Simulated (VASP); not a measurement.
# Elastic energy and volume change of a misfitting point defect in tungsten

An impurity atom that is too small or too large for its site costs elastic energy, which lowers its solubility, and it changes the volume of the crystal. Both effects can be estimated from three elastic constants and an assumed misfit. Here the host is body-centred cubic tungsten. We ask what the isotropic continuum gives, and how much the energy changes when the cubic anisotropy is kept.

## The law and its origin

The defect is replaced by a region of volume $\Omega$ which, if cut free, would have the linear strain $\delta$ in every direction. It stays bonded to the host and has the host's elastic constants: this is Eshelby's inclusion. Linear elasticity is assumed throughout.

Let $\theta(\mathbf k)$ be the Fourier transform of the function that is one inside the region and zero outside. Minimising the elastic energy over the displacement at each wavevector, with direction $\mathbf n=\mathbf k/k$, leaves

$$E=\frac12\int\frac{d^3k}{(2\pi)^3}\,B(\mathbf n)\,|\theta(\mathbf k)|^2,\qquad B(\mathbf n)=9K\delta^2-(3K\delta)^2\,\mathbf n\cdot\Gamma(\mathbf n)\cdot\mathbf n .$$

The first term of $B$ is the cost of full confinement; the second is the relief by displacement. The matrix $\Gamma$ is the inverse of $L_{ik}=C_{ijkl}n_jn_l$.

In an isotropic medium $\mathbf n\cdot\Gamma\cdot\mathbf n=1/(K+4G/3)$ for every direction. The integral of $|\theta|^2$ then gives $\Omega$, whatever the shape of the region, and

$$E=\frac{6KG\,\delta^2\,\Omega}{K+4G/3}.$$

For the volume change, note that the mean stress in a finite body with free surfaces is zero. With uniform elastic constants the mean elastic strain is then zero too, so only the misfit remains: $\Delta V=3\delta\Omega$, to first order in $\delta$.

The displacement around a sphere of radius $R$ in an infinite medium is $u=\varepsilon R^3/r^2$. The radial stress at its surface is $3K(\varepsilon-\delta)$ from inside and $-4G\varepsilon$ from outside. Equating them gives $\varepsilon=\delta K/(K+4G/3)$, and hence

$$u(r)=\frac{\Delta V}{4\pi r^2}\,\frac{K}{K+4G/3}.$$

## Data

| quantity | symbol | value | unit | origin |
| --- | --- | --- | --- | --- |
| elastic constant C₁₁ | $C_{11}$ | 571.8 | GPa | computed [1] |
| elastic constant C₁₂ | $C_{12}$ | 227.6 | GPa | computed [1] |
| elastic constant C₄₄ | $C_{44}$ | 132.2 | GPa | computed [1] |
| volume assigned to the defect: the mean volume per atom | $\Omega$ | 15.34 | Å³ | from the cell |
| linear misfit of that volume | $\delta$ | −0.04 | – | chosen condition |
| temperature | $T$ | 1200 | K | chosen condition |
| distance from the defect | $r$ | 20 | Å | chosen condition |

[1] Computed: VASP 6.6.1, plane waves and PAW, Kohn-Sham DFT, LDA.

Constants: 160.22 GPa per eV/Å³; $k_B$ = 8.6173×10⁻⁵ eV/K.

The starting structure for the calculations came from the Crystallography Open Database. The misfit is a choice and stands for no particular impurity.

## Moduli

The bulk modulus is

$$K=\frac{C_{11}+2C_{12}}{3}=\frac{571.8+2\times227.6}{3}=342.3\ \text{GPa}.$$

A cubic crystal has no single shear modulus. The Voigt average assumes uniform strain, the Reuss average uniform stress:

$$G_V=\frac{C_{11}-C_{12}+3C_{44}}{5}=\frac{571.8-227.6+3\times132.2}{5}=148.2\ \text{GPa},$$

$$G_R=\frac{5(C_{11}-C_{12})C_{44}}{4C_{44}+3(C_{11}-C_{12})}=\frac{5\times344.2\times132.2}{4\times132.2+3\times344.2}=145.7\ \text{GPa}.$$

The Zener ratio, which is one for an isotropic crystal, is

$$A=\frac{2C_{44}}{C_{11}-C_{12}}=\frac{2\times132.2}{344.2}=0.768 .$$

## Energy, volume and displacement

A modulus in GPa times a volume in Å³ becomes an energy in eV on division by 160.22:

$$E_V=\frac{6\times342.3\times148.2\times(-0.04)^2\times15.34}{(342.3+4\times148.2/3)\times160.22}=0.0864\ \text{eV},$$

$$E_R=\frac{6\times342.3\times145.7\times(-0.04)^2\times15.34}{(342.3+4\times145.7/3)\times160.22}=0.0854\ \text{eV}.$$

The crystal contracts by

$$\Delta V=3\times(-0.04)\times15.34=-1.84\ \text{Å}^3$$

per defect. At 20 Å in an infinite medium the inward displacement is already minute:

$$u=\frac{-1.84}{4\pi\times20^2}\times\frac{342.3}{539.9}=-2.3\times10^{-4}\ \text{Å}.$$

At 1200 K the elastic energy alone multiplies the solubility by

$$f=\exp\left(-\frac{E_V}{k_BT}\right)=\exp\left(-\frac{0.0864}{8.6173\times10^{-5}\times1200}\right)=0.434 .$$

Bonding and charge terms add to the elastic energy and can outweigh it.

## Keeping the cubic anisotropy

For a thin plate, $\theta(\mathbf k)$ is concentrated along the plate normal, so the energy is $\tfrac12B(\mathbf n)\Omega$. Along the three symmetry directions $\mathbf n\cdot\Gamma\cdot\mathbf n=1/M$, where $M$ is the longitudinal modulus: $C_{11}$ along [100], $(C_{11}+C_{12}+2C_{44})/2$ along [110], and $(C_{11}+2C_{12}+4C_{44})/3$ along [111]. Thus

$$E(\mathbf n)=\frac92K\delta^2\Omega\left(1-\frac KM\right),$$

again divided by 160.22 for eV.

Energy for a thin plate normal to n, ½B(n)Ω, along three directions (from the longitudinal moduli along these directions):

| n | E (eV) |
| --- | --- |
| [100] | 0.0947 |
| [110] | 0.0841 |
| [111] | 0.0802 |

The plate is cheapest with its normal along [111], the elastically soft direction of these constants. A plate normal to [100] costs nearly a fifth more than one normal to [111].

A sphere samples all directions equally. Its energy follows by numerical averaging: for each $\mathbf n$ we form $L$, with diagonal elements $C_{11}n_i^2+C_{44}(1-n_i^2)$ and off-diagonal elements $(C_{12}+C_{44})n_in_k$, invert it, evaluate $B(\mathbf n)$, average over the unit sphere, and multiply by $\Omega/2$.

| quantity | model | reference value | unit | model less reference |
| --- | --- | --- | --- | --- |
| energy with the Voigt modulus | 0.0864 | 0.0858 (a) | eV | +6.0×10⁻⁴ (+0.7 %) |
| energy with the Reuss modulus | 0.0854 | 0.0858 (a) | eV | −4.0×10⁻⁴ (−0.5 %) |

(a) Numerical average of B(n) over all directions with the cubic constants.

## What the comparison shows

For a sphere, anisotropy lowers the Voigt energy by less than one per cent. The sign can be shown. For any positive matrix $L$, $\mathbf n\cdot L^{-1}\cdot\mathbf n\ge1/(\mathbf n\cdot L\cdot\mathbf n)$, and the mean of a reciprocal is at least the reciprocal of the mean. The directional mean of $\mathbf n\cdot L\cdot\mathbf n$ is exactly $K+4G_V/3$, so the Voigt formula can only overestimate the energy of the sphere. The first-order effect of anisotropy averages out, which is why the miss is so small. The Reuss modulus removes slightly too much.

Even this small correction is probably too large for real tungsten, whose measured elastic constants are known to be nearly isotropic at ordinary temperatures. The Zener ratio found above is a result of the LDA calculation, and the preference for [111] plates should not be carried over to the metal with any confidence.

The reference uses the same continuum and the same constants, so it tests only the isotropic averaging. Larger doubts lie elsewhere. The energy goes as $\delta^2$: a misfit of −0.05 instead of −0.04 raises it by more than half. An error of ten per cent in $G$ moves it by about six per cent, and the same error in $K$ by about four. The constants also belong to 0 K; the metal softens on warming, which lowers the energy at 1200 K and brings $f$ nearer to one.

The impurity's own stiffness matters more than the anisotropy. In the sphere solution the inside is purely dilated and the outside purely sheared, so $K$ in the energy belongs to the defect and $G$ to the host. A defect with half the host's bulk modulus would cost about a quarter less. Finally, the radial strain just outside the sphere, $-2\varepsilon$, is roughly 0.05, where linear elasticity is already strained and a continuum on the scale of one atom is only a rough guide.

Measured cost of this study's runs, whether or not they are used above (VASP, W, 1 atom), all on 2 MPI ranks of Intel Xeon 6975P-C (Granite Rapids), shared host:

| run | level | k-mesh | cutoff | runs | wall time |
| --- | --- | --- | --- | --- | --- |
| cell relaxation | LDA | 10×10×10 | 400 eV | 2 | 1.6 to 4.2 s each |
| SCF | LDA | 10×10×10 | 400 eV | 9 | 1.6 to 2.2 s each |
| SCF and bands | LDA | 10×10×10 | 400 eV | 1 | 3.4 s |
| SCF and DOS | LDA | 15×15×15 | 400 eV | 1 | 5.2 s |
| finite displacements and strains | LDA | 32×32×32 | 500 eV | 1 | 14 min |
| SCF and bands | LDA, spin-orbit | 8×8×8 | 400 eV | 1 | 7.8 s |
